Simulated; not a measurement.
**Collinear magnetic orders of MnCuPt6**

Aim: find out whether MnCuPt6 carries moments, and which collinear order costs least.

Method: PBEsol; plane-wave spin-polarised DFT, collinear, default PAW files, self-consistent single point.

In doubt: couplings from runs with rigid moments are approximate, which bears on exchange couplings and what follows from them.

## (1) Set-up

It takes space group Fm-3m (No. 225, cubic). The conventional cell has a = 7.838 Å, b = 7.838 Å, c = 7.838 Å, α = 90.00°, β = 90.00°, γ = 90.00°. Nearest to Mn lie 12 Pt at 2.77 Å. Nearest to Cu lie 12 Pt at 2.77 Å. Pt has 2 Mn at 2.77 Å and 8 Pt at 2.77 Å and 2 Cu at 2.77 Å nearest. Farther neighbours are not listed.

## (2) Start 1: ferro +

A self-consistent run from these starting moments shows which magnetic state they lead to.

All moments start parallel, the simplest order.

Contents of input.yaml:

```yaml
crystal:
  lattice:
    - [0.0, 3.918789, 3.918789]
    - [3.918789, 0.0, 3.918789]
    - [3.918789, 3.918789, 0.0]
  atoms:
    - { symbol: Mn, position: [0.5, 0.5, 0.5], spin: 3.5 }
    - { symbol: Cu, position: [0.0, 0.0, 0.0] }
    - { symbol: Pt, position: [0.5, 0.0, 0.0] }
    - { symbol: Pt, position: [0.0, 0.5, 0.5] }
    - { symbol: Pt, position: [0.0, 0.5, 0.0] }
    - { symbol: Pt, position: [0.5, 0.0, 0.5] }
    - { symbol: Pt, position: [0.0, 0.0, 0.5] }
    - { symbol: Pt, position: [0.5, 0.5, 0.0] }
magnetization:
  spin_polarized: true
kpoints:
  mp_grid: { grid: [8, 8, 8] }
hamiltonian:
  xc: pbesol
scf:
  occupations: { method: fermi_dirac, width: 0.1 }
  lower_state_search: "off"
checkpoint:
  write: ground.run
  compress: false
  write_wavefunctions: false
  write_every: 100000
```

Command:

```console
$ dft run input.yaml --threads 4 --pin off --max-ram 8192MiB --backend cpu --events-out ev --progress --plain --runs-dir out
```

Numbers of over 12 decimals in the logs are rounded to 6 here.

What it wrote:

```text
Engine: dft, aarch64-unknown-linux-gnu
Pseudopotentials: kind: paw
Pseudopotential: Mn, paw, valence charge 15, recommended cutoff 420 eV (normal), Mn.paw
Pseudopotential: Cu, paw, valence charge 19, recommended cutoff 420 eV (normal), Cu.paw
Pseudopotential: Pt, paw, valence charge 18, recommended cutoff 420 eV (normal), Pt.paw
Functional definition: PBEsol
  exchange = pbesol_x
  correlation = pbesol_c
Crystal: 8 atoms, lattice volume = 120.361 Å³
Basis set: ecut = 420 eV, 2397 PW (Γ)
Bands: 88, of which v1, the nominal top of the filled ones, is band 71 counted from 1 (70 counted from 0)
Symmetry: 48 space group operations
Space group: Fm-3m (ITA 225), of the structure as read, at distance tolerance 4.9e-5 Å
Magnetic group: BNS 225.116 (UNI 1618), of the structure as read, at distance tolerance 4.9e-5 Å
k-points: 29 of 512
Non-local potential: Mn, projectors of the file, l = 0: 3, l = 1: 2, l = 2: 3, l = 3: 1
Non-local potential: Cu, projectors of the file, l = 0: 3, l = 1: 2, l = 2: 3, l = 3: 1
Non-local potential: Pt, projectors of the file, l = 0: 3, l = 1: 2, l = 2: 2, l = 3: 1
PAW form: soft (Blöchl's): semilocal exchange-correlation on the pseudo side does not see the compensation charge
PAW frozen core: Mn, regenerated for the run's functional, and the local potential with it (the file was generated under x = pbe(κ = 0.804, μ = 0.219515), c = pbe(β = 0.066725))
PAW frozen core: Cu, regenerated for the run's functional, and the local potential with it (the file was generated under x = pbe(κ = 0.804, μ = 0.219515), c = pbe(β = 0.066725))
PAW frozen core: Pt, regenerated for the run's functional, and the local potential with it (the file was generated under x = pbe(κ = 0.804, μ = 0.219515), c = pbe(β = 0.066725))
PAW one-centre angular grid: Mn, 590 points (default); XC on 64 Gauss nodes
PAW one-centre angular grid: Cu, 590 points (default); XC on 64 Gauss nodes
PAW one-centre angular grid: Pt, 590 points (default); XC on 64 Gauss nodes
Initial density: superposition of atomic densities (chi_scale 0.1, normalization cell, long waves kept (reshape's long-wave potential 0.00 eV rms))
Starting moments: Σ|m| = 3.5 μB on 1 of 8 sites
Initial wavefunctions: pseudopotential atomic-orbital guess
Functional: x = pbesol(κ = 0.804, μ = 0.123457), c = pbesol(β = 0.046)
SCF iter   1: F=—  HF=-84792.090666 eV  |F-HF|=—  |Δ(HF+E_count)|=         —  Δρ=3.92e-1 (↑2.86e-1 ↓3.92e-1)  dr2=5.76e2  dr2_m=1.14e1  M=0.128 μB ∫|m|=0.338 μB  β_m=0.30  ethr=3.10e-3  ⟨swp⟩=5.0  Hψ=15389  notcnv=0  defer=159
preconditioner: auto → Kerker (q_TF=auto, 2.805 Å⁻¹)  [metal: Δε(μ)=0.005 eV  Ē_g=8.497 eV  σ=0.100 eV  W_gap=0.01  n_scr=58 (ndim 8)  ℏωp=29.9 eV  f_vac=0.000  D(μ)=11.69/eV (n_scr^D=168)]
spin=Collinear: Kerker preconditioning applied to the charge; magnetization (m = ρ↑ − ρ↓) channel mixes plain (no charge-response kernel on spin).
SCF iter   2: F=—  HF=-84792.611933 eV  |F-HF|=—  |Δ(HF+E_count)|=   5.21e-1  Δρ=2.59e-1 (↑2.59e-1 ↓1.52e-1)  dr2=1.50e2  dr2_m=6.19e0  M=0.720 μB ∫|m|=1.795 μB  β_m=0.30  ethr=3.10e-3  ⟨swp⟩=4.1  Hψ=23412  notcnv=0  defer=238
SCF iter   3: F=—  HF=-84768.370914 eV  |F-HF|=—  |Δ(HF+E_count)|=    2.42e1  Δρ=9.21e-2 (↑8.58e-2 ↓9.21e-2)  dr2=3.38e1  dr2_m=6.98e-2  M=3.435 μB ∫|m|=3.597 μB  β_m=0.30  ethr=3.10e-3  ⟨swp⟩=4.3  Hψ=13738  notcnv=0  defer=262
SCF iter   4: F=—  HF=-84764.107734 eV  |F-HF|=—  |Δ(HF+E_count)|=    4.26e0  Δρ=6.09e-2 (↑5.67e-2 ↓6.09e-2)  dr2=1.30e1  dr2_m=4.33e-2  M=3.411 μB ∫|m|=3.707 μB  β_m=0.30  ethr=3.10e-3  ⟨swp⟩=3.0  Hψ=10928  notcnv=0  defer=253
SCF iter   5: F=—  HF=-84764.335229 eV  |F-HF|=—  |Δ(HF+E_count)|=   2.27e-1  Δρ=1.30e-1 (↑1.24e-1 ↓1.30e-1)  dr2=6.35e1  dr2_m=6.08e-1  M=4.415 μB ∫|m|=4.498 μB  β_m=0.30  ethr=3.10e-3  ⟨swp⟩=3.9  Hψ=11935  notcnv=0  defer=260
SCF iter   6: F=—  HF=-84762.299342 eV  |F-HF|=—  |Δ(HF+E_count)|=    2.04e0  Δρ=3.40e-2 (↑2.58e-2 ↓3.40e-2)  dr2=3.52e0  dr2_m=6.27e-2  M=3.540 μB ∫|m|=3.902 μB  β_m=0.30  ethr=3.10e-3  ⟨swp⟩=3.2  Hψ=11089  notcnv=0  defer=248
SCF iter   7: F=—  HF=-84762.186380 eV  |F-HF|=—  |Δ(HF+E_count)|=   1.13e-1  Δρ=2.47e-2 (↑2.16e-2 ↓2.47e-2)  dr2=2.03e0  dr2_m=8.36e-2  M=3.674 μB ∫|m|=4.044 μB  β_m=0.30  ethr=2.48e-3  ⟨swp⟩=2.0  Hψ=6153  notcnv=0  defer=254
SCF iter   8: F=—  HF=-84761.991193 eV  |F-HF|=—  |Δ(HF+E_count)|=   1.95e-1  Δρ=1.60e-2 (↑1.35e-2 ↓1.60e-2)  dr2=7.92e-1  dr2_m=6.34e-2  M=3.724 μB ∫|m|=4.083 μB  β_m=0.30  ethr=1.43e-3  ⟨swp⟩=2.1  Hψ=5363  notcnv=0  defer=261
SCF iter   9: F=—  HF=-84761.935610 eV  |F-HF|=—  |Δ(HF+E_count)|=   5.56e-2  Δρ=1.12e-2 (↑9.81e-3 ↓1.12e-2)  dr2=3.59e-1  dr2_m=4.93e-2  M=3.789 μB ∫|m|=4.132 μB  β_m=0.30  ethr=5.58e-4  ⟨swp⟩=1.2  Hψ=5763  notcnv=0  defer=268
Mixer restart at iter 9: flushing history
spin-set hold released at iteration 9 (the charge has settled, or the pull on large starting moments outlasts its swing): the magnetisation degrees of freedom join the quasi-Newton model from the next iteration; the mixer history was flushed
SCF iter  10: F=—  HF=-84761.905610 eV  |F-HF|=—  |Δ(HF+E_count)|=   3.00e-2  Δρ=1.04e-2 (↑1.04e-2 ↓9.26e-3)  dr2=1.04e-1  dr2_m=5.49e-2  M=3.960 μB ∫|m|=4.214 μB  β_m=0.28  ethr=2.53e-4  ⟨swp⟩=2.1  Hψ=9466  notcnv=0  defer=268
SCF iter  11: F=—  HF=-84761.902138 eV  |F-HF|=—  |Δ(HF+E_count)|=   3.47e-3  Δρ=5.54e-3 (↑5.41e-3 ↓5.54e-3)  dr2=1.67e-2  dr2_m=3.13e-2  M=3.915 μB ∫|m|=4.206 μB  β_m=0.09  ethr=7.34e-5  ⟨swp⟩=2.0  Hψ=7883  notcnv=0  defer=276
SCF iter  12: F=—  HF=-84761.905500 eV  |F-HF|=—  |Δ(HF+E_count)|=   3.36e-3  Δρ=5.76e-3 (↑5.76e-3 ↓4.52e-3)  dr2=9.85e-3  dr2_m=2.61e-2  M=3.947 μB ∫|m|=4.232 μB  β_m=0.18  ethr=1.18e-5  ⟨swp⟩=1.1  Hψ=4833  notcnv=0  defer=276
SCF iter  13: F=—  HF=-84761.915458 eV  |F-HF|=—  |Δ(HF+E_count)|=   9.96e-3  Δρ=3.17e-3 (↑2.91e-3 ↓3.17e-3)  dr2=1.12e-2  dr2_m=5.66e-3  M=4.017 μB ∫|m|=4.289 μB  β_m=0.37  ethr=6.94e-6  ⟨swp⟩=2.0  Hψ=9171  notcnv=0  defer=276
SCF iter  14: F=—  HF=-84761.916415 eV  |F-HF|=—  |Δ(HF+E_count)|=   9.57e-4  Δρ=1.39e-3 (↑1.19e-3 ↓1.39e-3)  dr2=5.46e-3  dr2_m=1.98e-5  M=4.027 μB ∫|m|=4.318 μB  β_m=0.42  ethr=6.94e-6  ⟨swp⟩=2.0  Hψ=8950  notcnv=0  defer=276
SCF iter  15: F=—  HF=-84761.915995 eV  |F-HF|=—  |Δ(HF+E_count)|=   4.20e-4  Δρ=5.26e-4 (↑4.85e-4 ↓5.26e-4)  dr2=8.72e-4  dr2_m=2.93e-6  M=4.037 μB ∫|m|=4.323 μB  β_m=0.71  ethr=3.84e-6  ⟨swp⟩=2.0  Hψ=5850  notcnv=0  defer=276
SCF iter  16: F=—  HF=-84761.916138 eV  |F-HF|=—  |Δ(HF+E_count)|=   1.43e-4  Δρ=4.37e-4 (↑3.77e-4 ↓4.37e-4)  dr2=6.95e-4  dr2_m=6.77e-6  M=4.038 μB ∫|m|=4.325 μB  β_m=0.75  ethr=6.14e-7  ⟨swp⟩=2.0  Hψ=8761  notcnv=0  defer=276
SCF iter  17: F=—  HF=-84761.916087 eV  |F-HF|=—  |Δ(HF+E_count)|=   5.11e-5  Δρ=8.54e-5 (↑8.54e-5 ↓7.51e-5)  dr2=3.58e-5  dr2_m=1.20e-6  M=4.042 μB ∫|m|=4.327 μB  β_m=0.72  ethr=4.89e-7  ⟨swp⟩=1.5  Hψ=4911  notcnv=0  defer=276
SCF iter  18: F=—  HF=-84761.916080 eV  |F-HF|=—  |Δ(HF+E_count)|=   7.46e-6  Δρ=1.99e-5 (↑1.99e-5 ↓1.40e-5)  dr2=2.31e-6  dr2_m=5.89e-8  M=4.042 μB ∫|m|=4.327 μB  β_m=0.77  ethr=2.52e-8  ⟨swp⟩=1.5  Hψ=4918  notcnv=0  defer=276
SCF iter  19: F=-84761.916079 eV  HF=-84761.916079 eV  |F-HF|=1.32e-8  |Δ(HF+E_count)|=   2.50e-7  Δρ=2.34e-6 (↑1.55e-6 ↓2.34e-6)  dr2=2.23e-8  dr2_m=1.25e-9  M=4.042 μB ∫|m|=4.328 μB  ethr=7.04e-11  ⟨swp⟩=2.0  Hψ=12798  notcnv=0
SCF 1 converged in 19 iterations: F = -84761.916079 eV  dr2 = 2.23e-8
  greatest PAW one-centre occupation: 1.002 electrons in one spin orbital (limit 2), on the Mn atom at site 0 (counted from 0), in its partial waves of l = 1
SCF converged after 19 iterations
Magnetization: 4.0424 μB (73.0212 up, 68.9788 down)
Absolute magnetization: 4.3326 μB (∫|ρ↑−ρ↓|, with the PAW one-centre terms)
Spin contamination: 0.5623 ħ² per cell (⟨S²⟩ above its minimum at these occupations)
Per-site moments (μB) at R_I (Å): [(3.683817, 1.143038), (-0.010464, 1.143038), (0.059531, 1.143038), (0.059531, 1.143038), (0.059531, 1.143038), (0.059531, 1.143038), (0.059531, 1.143038), (0.059531, 1.143038)]
Free energy (F): -84761.916079 eV
Harris-Foulkes:  -84761.916079 eV  (|F-HF|=1.32e-8)
Internal energy: -84761.663916 eV  (E = F + TS)
E sigma→0 (E₀):  -84761.789998 eV
Entropy (-TS):   -0.252163 eV (-31.520 meV/atom)
Fermi energy:    20.540056 eV
--- Per-component energies (eV) ---
  E_band       = -1484.997061
  E_kinetic    = 4420.867256
  E_local      = -15248.314504  (includes V_loc(G=0)·N_el)
  E_nonlocal   = 1859.827043
  E_hartree    = 6027.848080
  E_xc         = -1760.124516
  E_vxc        = -2069.838504  (∫ρ·V_xc dr)
  E_paw        = -58800.358089  (= ΣΔE_a)
  E_vpaw       = -2503.232709  (= ΣTr[D̂ρ^β])
  E_aug_tail   = 0.001456  (compensation charges beyond the density's cutoff)
  E_ewald      = -21263.508382
  E_core_change = 2.097740  (= ΣΔE_core)
  E_smearing   = -0.252163  (= −TS)
  E_closure    = 0.000000  (closes the sum)
  Σ components = -84761.916079   (vs F -84761.916079, Δ=0.00e0)
```

Run time: 15 s. Hardware: 4 threads of Arm Neoverse V2, shared host; peak memory 0.81 GiB.

In the SCF lines HF is the Harris–Foulkes energy and dr2 the Hartree energy of the density residual, in eV; the loop may stop once dr2 is under the threshold and the program's other checks hold. Hψ counts applications of the Hamiltonian.

Site moment by atom:

```
atom  site moment (μB)
 Mn1              3.68
 Cu2             -0.01
 Pt3              0.06
 Pt4              0.06
 Pt5              0.06
 Pt6              0.06
 Pt7              0.06
 Pt8              0.06
```

The run ends ferromagnetic, with moments up to 3.68 μB.

## (3) Order 2, typed as antiferro q=(0,1/2,1/2) +−

Wavevectors q are in fractions of the reciprocal vectors of the first cell as typed.

Opposed moments come next; the k mesh has the same density, so that energies compare.

This order needs a doubled cell of 16 atoms.

input.yaml, the sections that differ from step 2:

```yaml
crystal:
  lattice:
    - [0.0, 3.918789, 3.918789]
    - [7.837578, 0.0, 7.837578]
    - [7.837578, 3.918789, 3.918789]
  atoms:
    - { symbol: Mn, position: [0.5, 0.0, 0.5], spin: 3.5 }
    - { symbol: Mn, position: [0.5, 0.5, 0.5], spin: -3.5 }
    - { symbol: Cu, position: [0.0, 0.0, 0.0] }
    - { symbol: Cu, position: [0.0, 0.5, 0.0] }
    - { symbol: Pt, position: [0.5, 0.0, 0.0] }
    - { symbol: Pt, position: [0.5, 0.5, 0.0] }
    - { symbol: Pt, position: [0.0, 0.0, 0.5] }
    - { symbol: Pt, position: [0.0, 0.5, 0.5] }
    - { symbol: Pt, position: [0.0, 0.25, 0.0] }
    - { symbol: Pt, position: [0.0, 0.75, 0.0] }
    - { symbol: Pt, position: [0.5, 0.75, 0.5] }
    - { symbol: Pt, position: [0.5, 0.25, 0.5] }
    - { symbol: Pt, position: [0.0, 0.75, 0.5] }
    - { symbol: Pt, position: [0.0, 0.25, 0.5] }
    - { symbol: Pt, position: [0.5, 0.25, 0.0] }
    - { symbol: Pt, position: [0.5, 0.75, 0.0] }
kpoints:
  mp_grid: { grid: [8, 4, 8] }
# magnetization, hamiltonian, scf, checkpoint: as in step 2
```

What it wrote:

```text
basis.fft_grid_basis auto: the FFT boxes are laid along the combinations [[1, 0, 0], [0, 1, -1], [-1, 0, 1]] of the cell's own vectors, 5.542, 5.542 and 7.838 Å long. The dense box has 40×40×54 points. Along the cell's own vectors, as sized, it would have 40×75×72, 2.50 times as many. basis.fft_grid_basis: typed keeps the cell's own vectors: state it where this run's energies or levels are differenced outside the engine with another run's, or held beside a run that keeps those vectors.
[...]
Crystal: 16 atoms, lattice volume = 240.722 Å³
Basis set: ecut = 420 eV, 4743 PW (Γ), FFT grids on a1, a2−a3, −a1+a3
Bands: 175, of which v1, the nominal top of the filled ones, is band 142 counted from 1 (141 counted from 0)
Symmetry: 16 space group operations
[...]
k-points: 39 of 256
[...]
Starting moments: Σ|m| = 7 μB on 2 of 16 sites
Starting magnetic order: antiferromagnet; a translation exchanges its spin sublattices: spin-degenerate at every k-point
[...]
SCF iter   1: F=—  HF=-169584.178546 eV  |F-HF|=—  |Δ(HF+E_count)|=         —  Δρ=3.43e-1 (↑3.43e-1 ↓3.43e-1)  dr2=1.15e3  dr2_m=2.29e1  M=0.000 μB ∫|m|=0.536 μB  β_m=0.30  ethr=3.10e-3  ⟨swp⟩=4.8  Hψ=20515  notcnv=0  defer=267
[...]
SCF iter  18: F=-169523.944397 eV  HF=-169523.944397 eV  |F-HF|=2.97e-9  |Δ(HF+E_count)|=   1.39e-8  Δρ=5.76e-7 (↑5.76e-7 ↓5.76e-7)  dr2=3.69e-9  dr2_m=7.18e-11  M=0.000 μB ∫|m|=8.240 μB  ethr=3.52e-11  ⟨swp⟩=2.6  Hψ=12731  notcnv=0
SCF 1 converged in 18 iterations: F = -169523.944397 eV  dr2 = 3.69e-9
[...]
SCF converged after 18 iterations
Magnetization: 0.0000 μB (142.0000 up, 142.0000 down)
Absolute magnetization: 8.2757 μB (∫|ρ↑−ρ↓|, with the PAW one-centre terms)
[...]
Per-site moments (μB) at R_I (Å): [(3.715977, 1.143038), (-3.715977, 1.143038), (0.00703314, 1.143038), (-0.00703314, 1.143038), (-0.019892, 1.143038), (0.019892, 1.143038), (0.019892, 1.143038), (-0.019892, 1.143038), (-9.526464524288235e-16, 1.143038), (9.52216426968631e-16, 1.143038), (-1.0076000237723816e-15, 1.143038), (9.468642536568193e-16, 1.143038), (-9.742579790871135e-16, 1.143038), (9.841953195378497e-16, 1.143038), (-9.957595411196286e-16, 1.143038), (9.148853610876014e-16, 1.143038)]
Free energy (F): -169523.944397 eV
[...]
Internal energy: -169523.457335 eV  (E = F + TS)
E sigma→0 (E₀):  -169523.700866 eV
Entropy (-TS):   -0.487062 eV (-30.441 meV/atom)
Fermi energy:    20.573799 eV
[...]
```

Run time: 40 s. Hardware: 4 threads; peak memory 2.3 GiB; 2.6 min of CPU time.

Site moment by atom:

```csv
atom,site moment (μB)
Mn1,3.72
Mn2,-3.72
Cu3,0.01
Cu4,-0.01
Pt5,-0.02
Pt6,0.02
Pt7,0.02
Pt8,-0.02
Pt9,0.00
Pt10,0.00
Pt11,0.00
Pt12,0.00
Pt13,0.00
Pt14,0.00
Pt15,0.00
Pt16,0.00
```

The run ends antiferromagnetic, with moments up to 3.72 μB, 7.01 meV an atom below the first run in free energy.

## (4) Order 3, typed as antiferro q=(0,0,1/2) +−

A self-consistent run from these starting moments shows which magnetic state they lead to.

This order needs a doubled cell of 16 atoms.

This run holds the same structure in another cell (b 11.084 → 5.542 Å, c 9.599 → 11.084 Å, α 30.0 → 60.0°, β 54.7 → 60.0°).

input.yaml, the sections that differ from step 3:

```yaml
crystal:
  lattice:
    - [0.0, 3.918789, 3.918789]
    - [3.918789, 0.0, 3.918789]
    - [7.837578, 7.837578, 0.0]
  atoms:
    - { symbol: Mn, position: [0.5, 0.5, 0.25], spin: 3.5 }
    - { symbol: Mn, position: [0.5, 0.5, 0.75], spin: -3.5 }
    - { symbol: Cu, position: [0.0, 0.0, 0.0] }
    - { symbol: Cu, position: [0.0, 0.0, 0.5] }
    - { symbol: Pt, position: [0.5, 0.0, 0.0] }
    - { symbol: Pt, position: [0.5, 0.0, 0.5] }
    - { symbol: Pt, position: [0.0, 0.5, 0.25] }
    - { symbol: Pt, position: [0.0, 0.5, 0.75] }
    - { symbol: Pt, position: [0.0, 0.5, 0.0] }
    - { symbol: Pt, position: [0.0, 0.5, 0.5] }
    - { symbol: Pt, position: [0.5, 0.0, 0.25] }
    - { symbol: Pt, position: [0.5, 0.0, 0.75] }
    - { symbol: Pt, position: [0.0, 0.0, 0.25] }
    - { symbol: Pt, position: [0.0, 0.0, 0.75] }
    - { symbol: Pt, position: [0.5, 0.5, 0.0] }
    - { symbol: Pt, position: [0.5, 0.5, 0.5] }
kpoints:
  mp_grid: { grid: [8, 8, 4] }
# magnetization, hamiltonian, scf, checkpoint: as in step 3
```

What it wrote:

```text
[...]
Crystal: 16 atoms, lattice volume = 240.722 Å³
Basis set: ecut = 420 eV, 4759 PW (Γ)
Bands: 175, of which v1, the nominal top of the filled ones, is band 142 counted from 1 (141 counted from 0)
Symmetry: 12 space group operations
[...]
k-points: 35 of 256
[...]
Starting moments: Σ|m| = 7 μB on 2 of 16 sites
[...]
Free energy (F): -169523.923734 eV
[...]
Internal energy: -169523.452703 eV  (E = F + TS)
E sigma→0 (E₀):  -169523.688218 eV
Entropy (-TS):   -0.471031 eV (-29.439 meV/atom)
Fermi energy:    20.576259 eV
[...]
[key lines of the parts left out:]
SCF converged after 21 iterations
Magnetization: -0.0000 μB (142.0000 up, 142.0000 down)
```

Wall time 79 s (4 threads); peak memory 2.4 GiB.

Site moment by atom:

```
atom  site moment (μB)
 Mn1              3.73
 Mn2             -3.73
 Cu3              0.00
 Cu4              0.00
 Pt5              0.00
 Pt6              0.00
 Pt7              0.04
 Pt8             -0.04
 Pt9              0.00
Pt10              0.00
Pt11              0.04
Pt12             -0.04
Pt13              0.04
Pt14             -0.04
Pt15              0.00
Pt16              0.00
```

The run ends antiferromagnetic, with moments up to 3.73 μB, 5.72 meV an atom below the first run in free energy.

## (5) Ranking

Lowest of the starts tried; no proof of the ground state. Ranking, by row:

```
               typed order        final state  order kept  energy over the lowest (meV an atom)  energy (meV a magnetic atom)  largest moment (μB)  net moment (μB a cell)  atoms
antiferro q=(0,1/2,1/2) +-  antiferromagnetic         yes                                     0                             0                3.716                       0     16
  antiferro q=(0,0,1/2) +-  antiferromagnetic         yes                                 1.291                         10.33                3.734                       0     16
                   ferro +      ferromagnetic         yes                                 7.015                         56.12                3.684                   4.042      8
```

## (6) Do the couplings give these energies?

Couplings from a run on the lowest state (rigid moments), the nearest shells, then any above a tenth of the largest J:

```
 pair  distance (Å)  mean J (meV)  range within the shell (meV)
Mn–Mn          5.54         -3.18                           4.0
Mn–Mn          7.84        -0.503                          0.35
```

With E = −Σ J e·e over ordered pairs, summed pair by pair out to 9.60 Å, the orders cost (meV a magnetic atom):

```csv
typed order,self-consistent,from the couplings
"antiferro q=(0,1/2,1/2) +-",0.0,0.0
"antiferro q=(0,0,1/2) +-",10.3,30.5
ferro +,56.1,78.9
```

## (7) What came out

```
lowest state found                : antiferromagnetic (typed antiferro q=(0,1/2,1/2) +−)
largest site moment in that state : 3.72 μB
net moment a cell in that state   : 0 μB
next state                        : antiferromagnetic, 10.3 meV a magnetic atom higher
```

In words: Of the runs that finished, the antiferromagnetic state from the start «antiferro q=(0,1/2,1/2) +−» lies lowest, with moments up to 3.72 μB, 10 meV a magnetic atom below the next, another antiferromagnetic state. The moments on Mn change by no more than 2 % between the orders, so they keep their size. A coupling run on the lowest state with moments reads a negative rotation (-1.1 meV a cell at q = (0.10, 0.00, 0.10) of its cell, a point of a coarse mesh), so another order, collinear or not, may lie lower; for orders in the ranking the self-consistent energies outweigh this reading. The couplings rank the orders as the self-consistent runs do; the largest miss is 22.8 meV, on an order at 56.1 meV. These are free energies at a smearing of 0.1 eV; extrapolated to zero width the step to the next state is 6.32 meV a magnetic atom.

To bear in mind: Only free energies at a smearing of 0.1 eV are compared; with states at the Fermi level the differences shift at zero width. Only 3 distinct end states were reached, which is no proof of the ground state: further patterns and wavevectors are not in the ranking. The cell is a computed entry of a database, at its computed volume; whether it is the phase that this substance takes at low temperature was not checked, so the results belong to this structure alone. The program's own search for lower states was off in the run that this rests on.

[Logs and program files are shortened in this print: banners, set-up blocks, solver, clock and traceback lines can be left out without a mark of their own.]

[Logs are printed without paths, hosts, clocks, repeated set-up lines and the standing remarks that a program may print on its own settings, such as how far it seeks lower states.]

[Hosts, paths, dates, database ids (printed as entryN), source tags and the programs' standing remarks are cut or masked in the printed files.]

[Where a cell is said to come from a database of computed structures, the database is the Materials Project.]
